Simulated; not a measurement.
# Screened interactions in Li2CrCl4 (C2/m)

Wanted: the parameters of a Hubbard-Kanamori model for Li2CrCl4 (C2/m).

Program: an electronic-structure code. Level of theory: non-magnetic LDA, then constrained RPA, plane waves, PAW. Results are calculated unless marked as measured.

## Step 1: Set-up

Symmetry: C2/m, No. 12, monoclinic system. Conventional cell: a = 7.487 Å, b = 10.154 Å, c = 3.798 Å, α = 90.00°, β = 95.47°, γ = 90.00°. Nearest to Li lie 6 Cl at 2.54 to 2.79 Å. Cr has 6 Cl at 2.40 to 2.85 Å nearest. Cl has 2 Cr at 2.40 to 2.85 Å and 2 Li at 2.54 Å nearest. Nearest to Cl lie 1 Cr at 2.40 Å and 4 Li at 2.54 to 2.79 Å. Farther neighbours and most contacts between anions are not listed.

The cell and positions are those that the Materials Project relaxed with its own functionals (PBE, PBE+U or r2SCAN), kept fixed. The program's search for lower electronic states was switched off, so nothing shows that the state found is the lowest. The default PAW set here is soft_2. Its files were made with PBE.

## Step 2: LDA bands and orbital weights

This step: DFT, LDA, plane waves, PAW.

input.yaml

```yaml
crystal:
  lattice:
    - [2.60967489, 5.077206, 2.68400649]
    - [2.60967489, -5.077206, 2.68400649]
    - [2.45785546, 0.0, -2.89516586]
  atoms:
    - { symbol: Li, position: [0.0, 0.5, 0.5] }
    - { symbol: Li, position: [0.5, 0.0, 0.5] }
    - { symbol: Cr, position: [0.0, 0.0, 0.0] }
    - { symbol: Cl, position: [0.241772, 0.241772, 0.464263] }
    - { symbol: Cl, position: [0.236769, 0.763231, 0.0] }
    - { symbol: Cl, position: [0.758228, 0.758228, 0.535737] }
    - { symbol: Cl, position: [0.763231, 0.236769, 0.0] }
kpoints:
  mp_grid: { grid: [4, 4, 6] }
  band_path:
    path:
      - [[0.0, 0.0, 0.0], [-0.5, 0.5, 0.0], [-0.5, 0.5, 0.5], [0.0, 0.0, 0.5], [0.0, 0.0, 0.0]]
      - [[-0.5, 0.0, 0.5], [0.0, 0.0, 0.0], [-0.5, 0.0, 0.0]]
    npoints: 10
hamiltonian:
  xc: lda
scf:
  occupations: { method: gaussian, width: 0.08 }
  n_extra_bands: 19
  max_iter: 150
  lower_state_search: "off"
output:
  eigenvalues: true
  fatbands: true
  write_density: true
  write_potential: true
  elf: true
  volumetric_format: npy
```

On the command line:

```sh
dft run input.yaml --threads 4 --pin off --max-ram 9216MiB --backend cpu --events-out ev --progress --plain --runs-dir out
```

Numbers of over 12 decimals in the logs are rounded to 6 here.

What it wrote:

```text
scf.n_extra_bands = 19 over 24 filled bands (N_el = 48.0): the run solves 43 bands
Engine: dft, aarch64-unknown-linux-gnu
Pseudopotentials: kind: paw
Pseudopotential: Li, paw, valence charge 3, recommended cutoff 420 eV (normal), Li.paw
Pseudopotential: Cr, paw, valence charge 14, recommended cutoff 420 eV (normal), Cr.paw
Pseudopotential: Cl, paw, valence charge 7, recommended cutoff 420 eV (normal), Cl.paw
Functional definition: SPW92
  exchange = slater_x
  correlation = pw_c
Crystal: 7 atoms, lattice volume = 143.709 Å³
Basis set: ecut = 420 eV, 2801 PW (Γ)
Bands: 43, of which v1, the nominal top of the filled ones, is band 24 counted from 1 (23 counted from 0)
Symmetry: 4 space group operations
Space group: C2/m (ITA 12), of the structure as read, at distance tolerance 5.2e-5 Å
k-points: 34 of 96
Non-local potential: Li, projectors of the file, l = 0: 3, l = 1: 2, l = 2: 1
Non-local potential: Cr, projectors of the file, l = 0: 3, l = 1: 2, l = 2: 3, l = 3: 1
Non-local potential: Cl, projectors of the file, l = 0: 2, l = 1: 2, l = 2: 2
PAW form: soft (Blöchl's): semilocal exchange-correlation on the pseudo side does not see the compensation charge
PAW frozen core: Cr, regenerated for the run's functional, and the local potential with it (the file was generated under x = pbe(κ = 0.804, μ = 0.219515), c = pbe(β = 0.066725))
PAW frozen core: Cl, regenerated for the run's functional, and the local potential with it (the file was generated under x = pbe(κ = 0.804, μ = 0.219515), c = pbe(β = 0.066725))
PAW one-centre angular grid: Li, 110 points (default); XC on 64 Gauss nodes
PAW one-centre angular grid: Cr, 590 points (default); XC on 64 Gauss nodes
PAW one-centre angular grid: Cl, 110 points (default); XC on 64 Gauss nodes
Initial density: superposition of atomic densities (neutral atoms: chi_scale 0, normalization atom), corrected by the library's trained network
Initial wavefunctions: pseudopotential atomic-orbital guess
Functional: x = slater, c = lda
SCF iter   1: F=—  HF=-7910.021829 eV  |F-HF|=—  |Δ(HF+E_count)|=         —  Δρ=1.02e-2  dr2=8.84e-2  ethr=1.77e-3  ⟨swp⟩=5.5  Hψ=6266  notcnv=0  defer=225
preconditioner: auto → LDOS  [metal: Δε(μ)=0.004 eV  Ē_g=12.546 eV  σ=0.080 eV  W_gap=0.03  n_scr=32 (ndim 8)  ℏωp=18.6 eV  f_vac=0.046  D(μ)=20.38/eV (n_scr^D=304)  β→1.0]
SCF iter   2: F=—  HF=-7910.057561 eV  |F-HF|=—  |Δ(HF+E_count)|=   3.57e-2  Δρ=2.84e-2  dr2=4.03e-1  ethr=1.84e-4  ⟨swp⟩=2.0  Hψ=2802  notcnv=0  defer=389  recentre
SCF iter   3: F=—  HF=-7910.010302 eV  |F-HF|=—  |Δ(HF+E_count)|=   4.73e-2  Δρ=1.39e-2  dr2=1.12e-1  ethr=1.84e-4  ⟨swp⟩=2.0  Hψ=2132  notcnv=0  defer=389
SCF iter   4: F=—  HF=-7909.993958 eV  |F-HF|=—  |Δ(HF+E_count)|=   1.63e-2  Δρ=6.94e-3  dr2=2.67e-2  ethr=1.84e-4  ⟨swp⟩=1.6  Hψ=1191  notcnv=0  defer=383
SCF iter   5: F=—  HF=-7909.990417 eV  |F-HF|=—  |Δ(HF+E_count)|=   3.54e-3  Δρ=1.30e-3  dr2=3.06e-3  ethr=5.57e-5  ⟨swp⟩=1.0  Hψ=1165  notcnv=0  defer=382
SCF iter   6: F=—  HF=-7909.990429 eV  |F-HF|=—  |Δ(HF+E_count)|=   1.21e-5  Δρ=1.44e-3  dr2=2.60e-3  ethr=6.38e-6  ⟨swp⟩=1.0  Hψ=1130  notcnv=0  defer=382
SCF iter   7: F=—  HF=-7909.990343 eV  |F-HF|=—  |Δ(HF+E_count)|=   8.62e-5  Δρ=1.09e-3  dr2=2.25e-3  ethr=5.41e-6  ⟨swp⟩=1.0  Hψ=1070  notcnv=0  defer=382
SCF iter   8: F=—  HF=-7909.990269 eV  |F-HF|=—  |Δ(HF+E_count)|=   7.42e-5  Δρ=9.03e-4  dr2=1.62e-3  ethr=4.69e-6  ⟨swp⟩=1.0  Hψ=1070  notcnv=0  defer=382
SCF iter   9: F=—  HF=-7909.990109 eV  |F-HF|=—  |Δ(HF+E_count)|=   1.60e-4  Δρ=5.06e-4  dr2=5.28e-4  ethr=3.37e-6  ⟨swp⟩=1.7  Hψ=1121  notcnv=0  defer=380
SCF iter  10: F=—  HF=-7909.990048 eV  |F-HF|=—  |Δ(HF+E_count)|=   6.09e-5  Δρ=2.51e-4  dr2=1.18e-4  ethr=1.10e-6  ⟨swp⟩=1.9  Hψ=1236  notcnv=0  defer=376
SCF iter  11: F=—  HF=-7909.990040 eV  |F-HF|=—  |Δ(HF+E_count)|=   8.37e-6  Δρ=9.56e-5  dr2=2.39e-5  ethr=2.47e-7  ⟨swp⟩=1.9  Hψ=1200  notcnv=0  defer=373
SCF iter  12: F=—  HF=-7909.990033 eV  |F-HF|=—  |Δ(HF+E_count)|=   6.79e-6  Δρ=3.37e-5  dr2=3.00e-6  ethr=4.99e-8  ⟨swp⟩=2.0  Hψ=1159  notcnv=0  defer=373
SCF iter  13: F=—  HF=-7909.990034 eV  |F-HF|=—  |Δ(HF+E_count)|=   1.33e-6  Δρ=1.75e-4  dr2=1.66e-5  ethr=6.26e-9  ⟨swp⟩=2.1  Hψ=1519  notcnv=0  defer=373  recentre
SCF iter  14: F=—  HF=-7909.990032 eV  |F-HF|=—  |Δ(HF+E_count)|=   2.16e-6  Δρ=2.86e-5  dr2=4.72e-7  ethr=6.26e-9  ⟨swp⟩=1.1  Hψ=1072  notcnv=0  defer=373
SCF iter  15: F=-7909.990032 eV  HF=-7909.990032 eV  |F-HF|=4.77e-8  |Δ(HF+E_count)|=   3.79e-8  Δρ=1.05e-5  dr2=7.06e-8  ethr=2.08e-10  ⟨swp⟩=8.1  Hψ=6218  notcnv=0
SCF 1 converged in 15 iterations: F = -7909.990032 eV  dr2 = 7.06e-8
  greatest PAW one-centre occupation: 1.000 electrons in one spin orbital (limit 2), on the Cr atom at site 2 (counted from 0), in its partial waves of l = 0
NSCF: frozen V_eff on 62 k-points
SCF converged after 15 iterations
Free energy (F): -7909.990032 eV
Harris-Foulkes:  -7909.990032 eV  (|F-HF|=4.77e-8)
Internal energy: -7909.920846 eV  (E = F + TS)
E sigma→0 (E₀):  -7909.955439 eV
Entropy (-TS):   -0.069186 eV (-9.884 meV/atom)
Fermi energy:    4.851404 eV
--- Per-component energies (eV) ---
  E_band       = -591.993609
  E_kinetic    = 1024.503753
  E_local      = -3857.720235  (includes V_loc(G=0)·N_el)
  E_nonlocal   = 141.307191
  E_hartree    = 1521.004043
  E_xc         = -578.485380
  E_vxc        = -684.740414  (∫ρ·V_xc dr)
  E_paw        = -3680.142784  (= ΣΔE_a)
  E_vpaw       = -257.358942  (= ΣTr[D̂ρ^β])
  E_aug_tail   = 0.000756  (compensation charges beyond the density's cutoff)
  E_ewald      = -2481.515281
  E_core_change = 1.127092  (= ΣΔE_core)
  E_smearing   = -0.069186  (= −TS)
  E_closure    = -0.000000  (closes the sum)
  Σ components = -7909.990032   (vs F -7909.990032, Δ=0.00e0)
--- Band table (eV; the first three rows and the last of 34) ---
  k-point 0: bands = [... 20 lower, 1.4119, 1.5518, 4.3647, 4.8367, 4.8968, 5.1464, 6.2315, 7.3303, ... 15 higher]
  k-point 1: bands = [... 20 lower, 1.2910, 1.4718, 4.5997, 4.8326, 4.8651, 5.1109, 6.1428, 7.9070, ... 15 higher]
  k-point 2: bands = [... 20 lower, 0.8751, 1.3006, 4.7756, 4.8393, 4.8739, 5.2793, 5.9683, 8.9407, ... 15 higher]
  k-point 33: bands = [... 20 lower, 0.8970, 1.3831, 4.6098, 4.6664, 4.9061, 5.4567, 6.2720, 8.1440, ... 15 higher]
```

Elapsed: 9.3 s, on 4 threads of Arm Neoverse V2, shared host; peak memory 0.56 GiB; 36 s of CPU time.

The electronic bands at the labelled points (eV, zero at the Fermi level):

```tsv
point	band 21	band 22	band 23	band 24	band 25	band 26	band 27	band 28
Γ	-3.44	-3.30	-0.49	-0.01	0.05	0.29	1.38	2.48
halfway	-3.59	-3.43	-0.48	0.02	0.08	0.27	1.16	3.28
Y	-3.68	-3.63	-0.46	0.03	0.15	0.22	0.97	4.31
halfway	-3.84	-3.71	-0.12	-0.10	-0.01	0.32	1.19	4.04
M	-3.95	-3.47	-0.24	-0.18	0.05	0.61	1.42	3.29
halfway	-3.99	-3.69	-0.15	-0.08	0.05	0.58	1.23	3.79
A	-4.23	-3.64	-0.11	0.04	0.05	0.55	1.07	4.44
halfway	-3.74	-3.46	-0.11	-0.04	0.01	0.32	1.20	3.60
Γ	-3.44	-3.30	-0.49	-0.01	0.05	0.29	1.38	2.48
jump to L2	-3.94	-3.94	-0.16	-0.09	0.05	0.51	1.23	4.60
halfway	-3.66	-3.64	-0.10	-0.07	-0.01	0.27	1.29	3.86
Γ	-3.44	-3.30	-0.49	-0.01	0.05	0.29	1.38	2.48
halfway	-3.48	-3.40	-0.46	0.00	0.05	0.30	1.31	2.99
V2	-3.52	-3.47	-0.43	0.01	0.05	0.31	1.26	3.61
```

Of the projections kept (Cr 3d, Cl 3p), the largest for each band there; the rest of the weight can lie on other orbitals:

```tsv
point	band 21	band 22	band 23	band 24	band 25	band 26	band 27	band 28
Γ	Cl 3p 0.99	Cl 3p 1.00	Cr 3d 0.93	Cr 3d 0.91	Cr 3d 0.93	Cr 3d 0.74	Cr 3d 0.70	Cr 3d 0.05
Y	Cl 3p 0.99	Cl 3p 1.00	Cr 3d 0.93	Cr 3d 0.93	Cr 3d 0.88	Cr 3d 0.78	Cr 3d 0.75	Cr 3d 0.01
M	Cl 3p 0.92	Cl 3p 0.99	Cr 3d 0.90	Cr 3d 0.89	Cr 3d 0.96	Cr 3d 0.80	Cr 3d 0.70	-
A	Cl 3p 0.82	Cl 3p 1.00	Cr 3d 0.92	Cr 3d 0.87	Cr 3d 0.96	Cr 3d 0.80	Cr 3d 0.72	Cl 3p 0.02
Γ	Cl 3p 0.99	Cl 3p 1.00	Cr 3d 0.93	Cr 3d 0.91	Cr 3d 0.93	Cr 3d 0.74	Cr 3d 0.70	Cr 3d 0.05
L2	Cl 3p 0.97	Cl 3p 0.99	Cr 3d 0.91	Cr 3d 0.88	Cr 3d 0.96	Cr 3d 0.82	Cr 3d 0.73	Cl 3p 0.02
```

ELF in the ab plane of the conventional cell at fractional z = 0.500, with atoms of Li and Cl within 0.2 Å of it. It is the smooth field of the valence electrons, not physical close to the nuclei.

Values, 13 rows by 16 columns, each cell a mean:
```
0.10 0.46 0.78 0.77 0.79 0.87 0.68 0.15 0.05 0.51 0.84 0.84 0.75 0.81 0.62 0.18
0.03 0.11 0.36 0.56 0.60 0.50 0.21 0.03 0.02 0.12 0.41 0.59 0.59 0.45 0.18 0.04
0.04 0.03 0.04 0.38 0.48 0.12 0.02 0.03 0.03 0.03 0.04 0.38 0.47 0.12 0.02 0.03
0.04 0.03 0.06 0.61 0.73 0.20 0.02 0.04 0.04 0.03 0.06 0.61 0.73 0.20 0.02 0.04
0.02 0.06 0.22 0.36 0.37 0.25 0.09 0.03 0.03 0.06 0.19 0.34 0.38 0.29 0.10 0.02
0.04 0.41 0.79 0.86 0.83 0.78 0.52 0.14 0.08 0.37 0.73 0.82 0.85 0.84 0.59 0.11
0.07 0.59 0.86 0.76 0.58 0.79 0.70 0.23 0.13 0.55 0.81 0.65 0.66 0.87 0.74 0.19
0.03 0.32 0.72 0.85 0.83 0.73 0.42 0.10 0.06 0.28 0.64 0.81 0.85 0.79 0.48 0.08
0.02 0.03 0.12 0.24 0.26 0.14 0.05 0.03 0.03 0.04 0.10 0.22 0.27 0.16 0.05 0.02
0.04 0.03 0.07 0.75 0.88 0.25 0.02 0.04 0.04 0.03 0.07 0.74 0.88 0.25 0.02 0.04
0.03 0.03 0.04 0.24 0.32 0.09 0.03 0.03 0.03 0.03 0.05 0.25 0.31 0.09 0.03 0.03
0.04 0.17 0.49 0.71 0.75 0.65 0.32 0.05 0.02 0.20 0.56 0.74 0.74 0.59 0.28 0.06
0.12 0.51 0.80 0.70 0.72 0.87 0.72 0.18 0.06 0.56 0.86 0.79 0.66 0.80 0.67 0.21
```
Columns run along a (7.5 Å), rows up along b (10.2 Å), edges of the conventional cell, whose origin can differ from the input's. Atoms in or near the plane, at fractional coordinates: Li at (0.25, 0.25), Li at (0.75, 0.75), Li at (0.25, 0.75), Li at (0.75, 0.25), Cl at (0.24, 0.00), Cl at (0.74, 0.50), Cl at (0.26, 0.50), Cl at (0.76, 0.00).

Valence density in the ab plane of the conventional cell at fractional z = 0.500, with atoms of Li and Cl within 0.2 Å of it. It is the smooth field of the valence electrons, not physical close to the nuclei.

Ten steps, logarithmic in the rise over the least value, from '0' (0.0 e/Å³) to '9' (6.8 e/Å³), each cell a mean:
```
124666653100246666531
113466542000135665321
001233321000012333210
000111100000001111000
000046300000002552000
000289720000005995000
000178610000004884000
000013100000001221000
000122210000011221000
001344432100124443200
012566653111246665310
013665664211356566420
013566664211356666420
002456643111245665310
001233321000123332100
000011110000001111000
000046400000002552000
000289720000005995000
000178610000004884000
000023100000001221000
001122210000011221100
012344431000023444210
123566652100146666421
124665663100246656531
```
Columns run along a (7.5 Å), rows up along b (10.2 Å), edges of the conventional cell, whose origin can differ from the input's. Atoms in or near the plane, at fractional coordinates: Li at (0.25, 0.25), Li at (0.75, 0.75), Li at (0.25, 0.75), Li at (0.75, 0.25), Cl at (0.24, 0.00), Cl at (0.74, 0.50), Cl at (0.26, 0.50), Cl at (0.76, 0.00).

## Step 3: Constrained RPA: Cr t2g, bands v2 to c1, 2×2×4 mesh, medium accuracy

Constrained RPA screens the interaction with every transition except those inside the target bands, which a later many-body model would treat itself.

This step: constrained RPA on LDA, plane waves, PAW.

input.yaml, the sections that differ from step 2:

```yaml
kpoints:
  mp_grid: { grid: [4, 4, 6] }
output:
  crpa:
    kmesh: [2, 2, 4]
    target_bands: [v2, c1]
    projections: [{ species: Cr, l: d, shell: 3, orbitals: [dxz, dyz, dxy] }]
  local_orbitals:
    kmesh: [4, 4, 8]
    orbitals: [{ species: Cr, l: d, shell: 3, orbitals: [dxz, dyz, dxy] }]
    window: { bands: [v2, c1] }
    seedname: lo
# crystal, hamiltonian, scf: as in step 2
```

What it wrote:

```text
[...]
Crystal: 7 atoms, lattice volume = 143.709 Å³
Basis set: ecut = 420 eV, 2801 PW (Γ)
Bands: 43, of which v1, the nominal top of the filled ones, is band 24 counted from 1 (23 counted from 0)
Symmetry: 4 space group operations
[...]
k-points: 34 of 96
[...]
SCF iter   1: F=—  HF=-7910.021832 eV  |F-HF|=—  |Δ(HF+E_count)|=         —  Δρ=1.02e-2  dr2=8.84e-2  ethr=1.77e-3  ⟨swp⟩=5.5  Hψ=6266  notcnv=0  defer=225
[...]
SCF iter  15: F=-7909.990032 eV  HF=-7909.990032 eV  |F-HF|=4.79e-8  |Δ(HF+E_count)|=   3.77e-8  Δρ=1.06e-5  dr2=7.10e-8  ethr=2.08e-10  ⟨swp⟩=8.1  Hψ=6217  notcnv=0
SCF 1 converged in 15 iterations: F = -7909.990032 eV  dr2 = 7.10e-8
[...]
NSCF: frozen V_eff on 46 k-points
[...]
cRPA screening: q 1/16
cRPA screening: q 2/16
cRPA screening: q 4/16 (q-point 3)
cRPA screening: q 5/16
cRPA screening: q 7/16 (q-point 6)
cRPA screening: q 11/16 (q-point 7)
cRPA screening: q 13/16
cRPA screening: q 14/16
cRPA screening: q 16/16 (q-point 15)
SCF converged after 15 iterations
Free energy (F): -7909.990032 eV
[...]
Internal energy: -7909.920846 eV  (E = F + TS)
E sigma→0 (E₀):  -7909.955439 eV
Entropy (-TS):   -0.069186 eV (-9.884 meV/atom)
Fermi energy:    4.851404 eV
[...]
--- Band table (eV; the first three rows and the last of 34) ---
  k-point 0: bands = [... 20 lower, 1.4119, 1.5518, 4.3647, 4.8367, 4.8968, 5.1464, 6.2315, 7.3303, ... 15 higher]
  k-point 1: bands = [... 20 lower, 1.2910, 1.4718, 4.5997, 4.8326, 4.8651, 5.1109, 6.1428, 7.9070, ... 15 higher]
  k-point 2: bands = [... 20 lower, 0.8751, 1.3006, 4.7756, 4.8393, 4.8739, 5.2793, 5.9683, 8.9407, ... 15 higher]
  k-point 33: bands = [... 20 lower, 0.8970, 1.3831, 4.6098, 4.6664, 4.9061, 5.4567, 6.2720, 8.1440, ... 15 higher]
--- cRPA (band scheme, projected local orbitals): target bands 23..25 (1-based), 3 Wannier function(s), 2×2×4 mesh, 50 bands' worth read of 55 solved, ecut_chi 136.0 eV, v(q+G=0) probe_charge, pair densities all_electron ---
  χ-basis size per q: N_G = 510..530
  window electrons = 4.0000, filled by tetrahedron_uncorrected; constrained ε̄⁻¹(q = 0, 0) head = 0.114280; min gauge Gram eig = 0.7843
  Kanamori averages over each shell's own Wannier functions (sites counted from 0, functions from 1):
    Site 2, 3D, 3 of 5 d orbitals (Wannier functions 1, 2, 3; wannier90's mr 2, 3, 5):
      screened: U = 2.4318 eV, U' = 1.5369 eV, J = 0.3876 eV
      screened, to within: U = 2.0e-3 eV, U' = 2.0e-3 eV, J = 6.4e-4 eV
      bare: V = 17.1322 eV, V' = 15.8754 eV, J = 0.6068 eV
  Hermiticity witness max|P − P†| over intra, direct and exchange elements: 3.55e-15 eV (screened), 9.98e-26 eV (bare)
  Reality witness max|Im| over intra, direct and exchange elements: 6.07e-18 eV (screened), 1.39e-17 eV (bare)
```

The job ended after 82 s (4 threads; peak memory 0.66 GiB; 5.2 min of CPU time).

Numbers from this step:

```
U                                                 : 2.432 eV
U prime (inter-orbital)                           : 1.537 eV
J                                                 : 0.3876 eV
bare V                                            : 17.13 eV
bare J                                            : 0.6068 eV
stated bound on U                                 : 0.001941 eV
U over bare V                                     : 0.1419
electrons in the window                           : 4.000
head of the constrained inverse dielectric matrix : 0.1143
least eigenvalue of the projection's overlap      : 0.7843
target functions                                  : 3
bands in the sums                                 : 50
r.m.s. miss of the model bands                    : 4.26e-4 eV
width of the target bands                         : 0.6394 eV
weight of the projected orbitals in the window    : 0.9155
```

On the Cr t2g shell, screening brings the on-site interaction from 17.1 eV down to U = 2.43 eV.

Kanamori averages over each shell's functions. Crpa shells, by row:

```tsv
site	element	shell	orbitals	U (eV)	U' (eV)	J (eV)	bare V (eV)	bare V' (eV)	bare J (eV)	bound on U (eV)
3	Cr	3D	3	2.432	1.537	0.3876	17.13	15.88	0.6068	0.001941
```

Density-density elements U_iijj, eV. U matrix, by row:

```tsv
orbital	Cr3 dxz	Cr3 dyz	Cr3 dxy
Cr3 dxz	2.035	1.423	1.494
Cr3 dyz	1.423	2.538	1.693
Cr3 dxy	1.494	1.693	2.722
```

Exchange elements U_ijji, eV. J matrix, by row:

```tsv
orbital	Cr3 dxz	Cr3 dyz	Cr3 dxy
Cr3 dxz	-	0.361	0.366
Cr3 dyz	0.361	-	0.436
Cr3 dxy	0.366	0.436	-
```

Projected local orbitals of the target window. The electronic bands at the labelled points (eV, zero at the Fermi level; # counts the bands kept):

```tsv
point	#1	#2	#3
Γ	-0.49	-0.01	0.05
halfway	-0.48	0.02	0.08
Y	-0.46	0.03	0.15
halfway	-0.12	-0.10	-0.01
M	-0.24	-0.18	0.05
halfway	-0.15	-0.08	0.05
A	-0.11	0.04	0.05
halfway	-0.11	-0.04	0.01
Γ	-0.49	-0.01	0.05
jump to L2	-0.16	-0.09	0.05
halfway	-0.10	-0.07	-0.01
Γ	-0.49	-0.01	0.05
halfway	-0.46	0.00	0.05
V2	-0.43	0.01	0.05
```

The same for Kohn-Sham, solved directly:

```tsv
point	#1	#2	#3
Γ	-0.49	-0.01	0.05
Y	-0.46	0.03	0.15
M	-0.24	-0.18	0.05
A	-0.11	0.04	0.05
Γ	-0.49	-0.01	0.05
L2	-0.16	-0.09	0.05
Γ	-0.49	-0.01	0.05
V2	-0.43	0.01	0.05
```

The first set of electronic bands as a text plot (rows in eV; labels by their first letter):

```
    0.1 |      ****
    0.1 |    **    *
    0.1 |           *
    0.1 | ***             **********           *             *
    0.0 |*   ******  *   *        *****    **** *     ******* ***
    0.0 | ***      *    *             *****      *   *      *****
    0.0 |*            *          *       ******   ***  *****
    0.0 |           *  *        *      **            **
   -0.1 |            * *       *      **       ******
   -0.1 |             * *         ****  *        *  *
   -0.1 |             *       * **              *
   -0.2 |              * *     *               *
   -0.2 |            *  * *****          *           *
   -0.2 |                *   *
   -0.2 |                 ***
   -0.3 |           *
   -0.3 |                                 *           *
   -0.3 |
   -0.3 |
   -0.4 |          *
   -0.4 |                                  **          *
   -0.4 |
   -0.4 |        **                          *          **   ****
   -0.5 |********                             *           ***
         Γ      Y          M       A         Γ|L          Γ     V
```

Onsite levels, by row:

```tsv
orbital	level less Fermi level (eV)
Cr3 dxz	-0.1382
Cr3 dyz	-0.0525
Cr3 dxy	-0.0309
```

Largest distinct elements between sites. Hoppings, by row:

```tsv
from	to	cell	distance (Å)	t (eV)
Cr3 dxz	Cr3 dxz	0 0 -1	3.798	-0.1204
Cr3 dyz	Cr3 dyz	0 0 -1	3.798	0.0501
Cr3 dxy	Cr3 dxy	0 0 -1	3.798	0.0312
Cr3 dxz	Cr3 dxz	0 0 2	7.596	-0.0306
Cr3 dxy	Cr3 dxy	0 -1 -1	7.177	-0.0226
Cr3 dyz	Cr3 dyz	-1 0 1	7.545	-0.0114
Cr3 dyz	Cr3 dxy	0 0 1	3.798	0.011
Cr3 dyz	Cr3 dxy	1 0 0	6.308	-0.0092
Cr3 dxz	Cr3 dxz	1 1 0	7.487	-0.0084
Cr3 dyz	Cr3 dyz	1 0 0	6.308	0.0075
Cr3 dxz	Cr3 dxz	0 0 3	11.39	-0.0058
Cr3 dxz	Cr3 dxz	1 1 1	8.066	-0.0056
```

[end of part 1 of 3]

[Paths, hosts, dates, memory and timing lines, banners, echoed tables and standing remarks are left out of the program output.]

[Logs are printed without paths, hosts, clocks, repeated set-up lines and the standing remarks that a program may print on its own settings, such as how far it seeks lower states.]

[Runs of the session that timed out or met a known fault of the program may be left out.]

[Hosts, paths, dates, database ids (printed as entryN), source tags and the programs' standing remarks are cut or masked in the printed files.]
